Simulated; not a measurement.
## WSeS (model structure): what the settings do to the optical spectrum

Aim: to see which settings the spectrum of WSeS (model structure) depends on, and what each costs. The cell was made here by substitution or stacking, whether or not such a phase is known.

Method: DFT, PBE, plane-wave PAW, default files, scalar-relativistic, independent-particle optical response without local fields.

### 1. Starting point

The cell holds 3 atoms: 1 W, 1 Se and 1 S. Its edges and angles: a = 3.295 Å, b = 3.295 Å, c = 30.277 Å, α = 90.0°, β = 90.0°, γ = 120.0°. The S of the upper face replaced by Se in a single layer of WS2. Vacuum lies along c. The height across the vacuum is the one that the program set for its solve, not the one typed.

### 2. Relaxation

Spectra hang on bond lengths, so the cell is first brought to its minimum.

This step: DFT, PBE, plane-wave PAW, default files, scalar-relativistic, relaxation.

Contents of input.yaml:

```yaml
crystal:
  lattice:
    - [3.29540323, 0.0, 0.0]
    - [-1.64770161, 2.85390291, 0.0]
    - [0.0, 0.0, 19.125]
  atoms:
    - { symbol: W, position: [0.0, 0.0, 0.5] }
    - { symbol: Se, position: [0.33333333, 0.66666667, 0.58466425] }
    - { symbol: S, position: [0.33333333, 0.66666667, 0.41533575] }
  periodic: [true, true, false]
kpoints:
  mp_grid: { grid: [9, 9, 1] }
scf:
  occupations: { method: fermi_dirac, width: 0.05 }
hamiltonian:
  xc: pbe
  pseudopotentials: { kind: paw }
output:
  forces: true
  stress: true
relax:
  f_tol: 0.02
  max_steps: 50
  cell: {}
```

Launch:

```bash
$ dft run input.yaml --threads 4 --pin off --max-ram 8192MiB --backend cpu --events-out ev --progress --plain --runs-dir out
```

Numbers of over 12 decimals in the logs are rounded to 6 here.

The log of the run:

```text
[...]
F+E_penalty+E_count = -16758.01820892 eV   max|allowed force component| = 4.785e-3 eV/Å   (the final SCF, on the basis selected at the relaxed cell)
  cell:  # Å, volume = 277.2754 Å³
    - [3.251885, -2.8486300366872195e-9, 0]
    - [-1.625943, 2.816215, 0]
    - [0, 0, 30.276815125]
  atoms:
    - { symbol: W, position: [-7.553424982797272e-17, -2.5431313850943746e-17, 0.313901] }
    - { symbol: Se, position: [0.333333, 0.666667, 0.370483] }
    - { symbol: S, position: [0.333333, 0.666667, 0.263124] }
[key lines of the parts left out:]
SCF converged after 7 iterations
Free energy (F): -16758.018209 eV
Fermi energy:    -4.570881 eV
P = ½ c Tr σ = 0.0282 N/m
```

It took 11 s on 4 threads of Arm Neoverse V2, shared host; peak memory 0.56 GiB.

With the open boundary the program solves in a cell lengthened to 30.3 Å along the normal; volumes below are of that cell.

Relaxation path:

| step | energy less that of the first step (eV) | largest force component (eV/Å) | volume (Å³) |
| --- | --- | --- | --- |
| 1 | 0.0000 | 2.4902 | 284.75 |
| 2 | -0.0758 | 1.6478 | 275.50 |
| 3 | -0.1257 | 0.0878 | 278.00 |
| 4 | -0.1262 | 0.0449 | 277.46 |
| 5 | -0.1263 | 0.0049 | 277.28 |
| 6* | -0.1260 | 0.0048 | 277.28 |

Relaxation steps marked * repeat the geometry before them on a plane-wave basis chosen anew for their cell, so energy and pressure can jump there.

The run keeps the 6 symmetry operations that it works with, so distortions that break them were not tested.

| cell as run | before | after | change |
| --- | --- | --- | --- |
| a (Å) | 3.295 | 3.252 | -1.3 % |
| b (Å) | 3.295 | 3.252 | -1.3 % |

The atoms that moved most (Å, along periodic axes as changes of fractional coordinates times the final cell, across vacuum about the mean position):

| atom | dx | dy | dz | length |
| --- | --- | --- | --- | --- |
| W1 | 0.000 | 0.000 | -0.059 | 0.059 |
| Se2 | 0.000 | 0.000 | 0.035 | 0.035 |
| S3 | 0.000 | 0.000 | 0.023 | 0.023 |

Final coordinates:

```xyz
3
Lattice="3.2519 0.0000 0.0000 -1.6259 2.8162 0.0000 0.0000 0.0000 30.2768" Properties=species:S:1:pos:R:3
W     0.0000    0.0000    9.5039
Se    0.0000    1.8775   11.2170
S     0.0000    1.8775    7.9666
```

The relaxation ends with a largest force component of 0.0048 eV/Å.

### 3. Spectrum

The spectrum is a sum over vertical transitions between filled and empty bands at the fixed density, so many empty bands are needed.

This step: DFT, PBE, plane-wave PAW, default files, scalar-relativistic, independent-particle optical response without local fields.

Contents of input.yaml:

```yaml
crystal:
  lattice:
    - [3.2518854072, -2.8e-09, 0.0]
    - [-1.6259427011, 2.8162153742, 0.0]
    - [0.0, 0.0, 30.276815125]
  atoms:
    - { symbol: W, position: [0.0, 0.0, 0.3139007477] }
    - { symbol: Se, position: [0.3333333333, 0.6666666667, 0.3704825065] }
    - { symbol: S, position: [0.3333333333, 0.6666666667, 0.2631239351] }
  periodic: [true, true, false]
kpoints:
  mp_grid: { grid: [9, 9, 1] }
scf:
  occupations: { method: fixed }
hamiltonian:
  xc: pbe
  pseudopotentials: { kind: paw }
output:
  optics:
    e_range: [0, 15]
    de: 0.05
    sigma: 0.1
    nscf_kmesh: { grid: [18, 18, 1] }
    bands: { spectra_wanted_up_to: 15 }
```

The log of the run:

```text
[...]
Crystal: 3 atoms, lattice volume = 277.275 Å³
Basis set: ecut = 420 eV, 5525 PW (Γ)
Bands: 22, of which v1, the nominal top of the filled ones, is band 18 counted from 1 (17 counted from 0)
[...]
k-points: 12 of 81 (time reversal used)
[...]
SCF 1 converged in 13 iterations: F = -16758.018199 eV  dr2 = 1.19e-12
[...]
SCF converged after 13 iterations
Free energy (F): -16758.018199 eV
[...]
Fermi energy:    -5.423485 eV
[...]
(head of the table of spectra)
# eps_inf(xx yy zz) = 3.965872 3.965872 2.565412
# eps_inf_bands = all
# eps_inf_summed_bands(xx yy zz) = 3.953362 3.953362 2.553916
# eps_inf_completed(xx yy zz) = 3.965872 3.965872 2.565412
# k_sum = mesh_cells
# eps2_relative_error = 0.0011
# eps_inf_relative_error = 0.0038
# f_sum_n_eff(xx yy zz) = 22.385475 22.385475 22.593940 of n_electrons = 36.000000
# f_sum_n_eff_momentum_only(xx yy zz) = 21.438601 21.438601 21.611145
# n_bands = 69
# n_bands_set_by = photon_energy
# valid_up_to_ev = 21.875648
# evaluated_top_ev = 99.500000
# all_electron_strengths = true
# band_completion = completed
# lanczos_steps = 7
# wanted_up_to_ev = 15.000000
# change_inside_cells = 0.0002 (estimated)
```

Elapsed: 63 s, on 4 threads; peak memory 1.4 GiB.

Numbers from this step:

- static polarisability along x: 7.146 Å
- onset (0.5 % absorbance, or the direct gap if higher): 1.699 eV
- strongest absorbance peak: 4.020 eV
- peak absorbance: 20.63 %
- least direct gap on the mesh: 1.699 eV
- bands summed: 69
- spectra valid up to: 21.88 eV
- program's estimate of the k-sum error in Im epsilon: 0.11 %
- electrons in the f-sum: 22.39

The absorbance of the free sheet, E ∥ x or y has structure finer than the step of the table below, so its rows give means over 0.5 eV, whole bins alone (the curve runs from 0 to 15 eV). Peaks (eV: height): 3.05: 20.3, 4.00: 20.6, 5.35: 17.9, 6.40: 18.9, 7.05: 18.1, 8.20: 11.2, 10.90: 14.9.

Table of absorbance of the free sheet, E ∥ x or y by photon energy; means over each step:

| photon energy (eV) | absorbance of the free sheet, E ∥ x or y (%) |
| --- | --- |
| 1.0 | 0 |
| 1.5 | 0.545 |
| 2.0 | 4.24 |
| 2.5 | 11.8 |
| 3.0 | 17.2 |
| 3.5 | 14.8 |
| 4.0 | 18.5 |
| 4.5 | 16.5 |
| 5.0 | 13.8 |
| 5.5 | 16.6 |
| 6.0 | 15.0 |
| 6.5 | 16.3 |
| 7.0 | 14.9 |
| 7.5 | 8.64 |
| 8.0 | 10.5 |
| 8.5 | 9.14 |
| 9.0 | 9.96 |
| 9.5 | 11.5 |
| 10.0 | 12.2 |
| 10.5 | 13.2 |
| 11.0 | 13.8 |
| 11.5 | 11.7 |
| 12.0 | 10.5 |
| 12.5 | 10.8 |
| 13.0 | 9.42 |
| 13.5 | 7.84 |
| 14.0 | 7.85 |
| 14.5 | 7.33 |

### 4. Settings drawn wide

A run with unusual but legal settings.

input.yaml: that of step 3 with these lines changed.

```diff
@@ -17,2 +17,3 @@
   pseudopotentials: { kind: paw }
+  hubbard: { sites: [{ species: W, l: d, u_eff: 1.0 }], double_counting: fll }
 output:
```

The log of the run:

```text
[...]
Crystal: 3 atoms, lattice volume = 277.275 Å³
Basis set: ecut = 420 eV, 5525 PW (Γ)
Bands: 22, of which v1, the nominal top of the filled ones, is band 18 counted from 1 (17 counted from 0)
[...]
k-points: 12 of 81 (time reversal used)
[...]
SCF 1 converged in 14 iterations: F = -16756.775215 eV  dr2 = 2.09e-12
[...]
SCF converged after 14 iterations
Free energy (F): -16756.775215 eV
[...]
Fermi energy:    -5.439599 eV
[...]
(head of the table of spectra)
# eps_inf(xx yy zz) = 3.966837 3.966837 2.566482
# eps_inf_bands = all
# eps_inf_summed_bands(xx yy zz) = 3.954342 3.954342 2.554982
# eps_inf_completed(xx yy zz) = 3.966837 3.966837 2.566482
# k_sum = mesh_cells
# eps2_relative_error = 0.0011
# eps_inf_relative_error = 0.0038
# f_sum_n_eff(xx yy zz) = 22.389390 22.389390 22.599405 of n_electrons = 36.000000
# f_sum_n_eff_momentum_only(xx yy zz) = 21.439126 21.439126 21.604064
# n_bands = 69
# n_bands_set_by = photon_energy
# valid_up_to_ev = 21.893473
# evaluated_top_ev = 99.500000
# all_electron_strengths = true
# band_completion = completed
# lanczos_steps = 7
# wanted_up_to_ev = 15.000000
# change_inside_cells = 0.0002 (estimated)
```

Wall time 72 s (4 threads); peak memory 1.4 GiB; 4.5 min of CPU time.

Numbers from this step:

```
static polarisability along x                         : 7.148 Å
onset (0.5 % absorbance, or the direct gap if higher) : 1.663 eV
strongest absorbance peak                             : 4.026 eV
peak absorbance                                       : 20.80 %
least direct gap on the mesh                          : 1.663 eV
spectra valid up to                                   : 21.89 eV
```

The absorbance of the free sheet has structure finer than the step of the table below, so its rows give means over 0.5 eV, whole bins alone (the curve runs from 0 to 15 eV). Peaks (eV: height): base run 3.05: 20.3, 4.00: 20.6, 5.35: 17.9, 6.40: 18.9, 7.05: 18.1, 8.20: 11.2, 10.90: 14.9; settings drawn wide 2.65: 17.7, 3.10: 20.2, 4.05: 20.7, 5.40: 18.1, 6.40: 18.8, 7.00: 18.1, 10.90: 15.0.

The runs together. The absorbance of the free sheet by photon energy; means over each step:

| photon energy (eV) | base run (%) | settings drawn wide (%) |
| --- | --- | --- |
| 1.0 | 0 | 0 |
| 1.5 | 0.545 | 0.800 |
| 2.0 | 4.24 | 4.25 |
| 2.5 | 11.8 | 11.5 |
| 3.0 | 17.2 | 16.9 |
| 3.5 | 14.8 | 15.0 |
| 4.0 | 18.5 | 18.3 |
| 4.5 | 16.5 | 16.6 |
| 5.0 | 13.8 | 13.7 |
| 5.5 | 16.6 | 16.6 |
| 6.0 | 15.0 | 15.0 |
| 6.5 | 16.3 | 16.4 |
| 7.0 | 14.9 | 14.9 |
| 7.5 | 8.64 | 8.56 |
| 8.0 | 10.5 | 10.4 |
| 8.5 | 9.14 | 9.24 |
| 9.0 | 9.96 | 9.93 |
| 9.5 | 11.5 | 11.5 |
| 10.0 | 12.2 | 12.3 |
| 10.5 | 13.2 | 13.2 |
| 11.0 | 13.8 | 13.8 |
| 11.5 | 11.7 | 11.8 |
| 12.0 | 10.5 | 10.4 |
| 12.5 | 10.8 | 10.8 |
| 13.0 | 9.42 | 9.47 |
| 13.5 | 7.84 | 7.86 |
| 14.0 | 7.85 | 7.89 |
| 14.5 | 7.33 | 7.28 |

The static polarisability stays at 7.15 Å, the least direct gap goes from 1.70 to 1.66 eV, the onset goes from 1.70 to 1.66 eV and the strongest peak hardly moves (4.020 to 4.026 eV), at about the same cost.

### 5. Summary of results

* static polarisability along x: 7.15 Å
* onset (0.5 % absorbance, or the direct gap if higher): 1.70 eV
* strongest absorbance peak: 4.02 eV
* peak absorbance: 20.6 %

What this shows: The static polarisability changes by under 1 % in “settings drawn wide”. Lines 0.1 eV wide carry a tail of absorption under the direct gap, past the threshold already at 1.61 eV. Excitons and phonon-assisted transitions are missing, and so are local fields; PBE gaps are as a rule too small, which pulls the onset down and the polarisability up. In the base run ε includes the program's bounded estimate of what the bands above those summed add. Spin-orbit coupling is left out although heavy atoms are present. In the base run the cell is 30.3 Å high, and the in-plane polarisability is (ε − 1) times that height over 4π; a run in another cell uses its own height.

[Logs are printed without paths, hosts, clocks, repeated set-up lines and the standing remarks that a program may print on its own settings, such as how far it seeks lower states.]

[Hosts, paths, dates, database ids (printed as entryN), source tags and the programs' standing remarks are cut or masked in the printed files.]
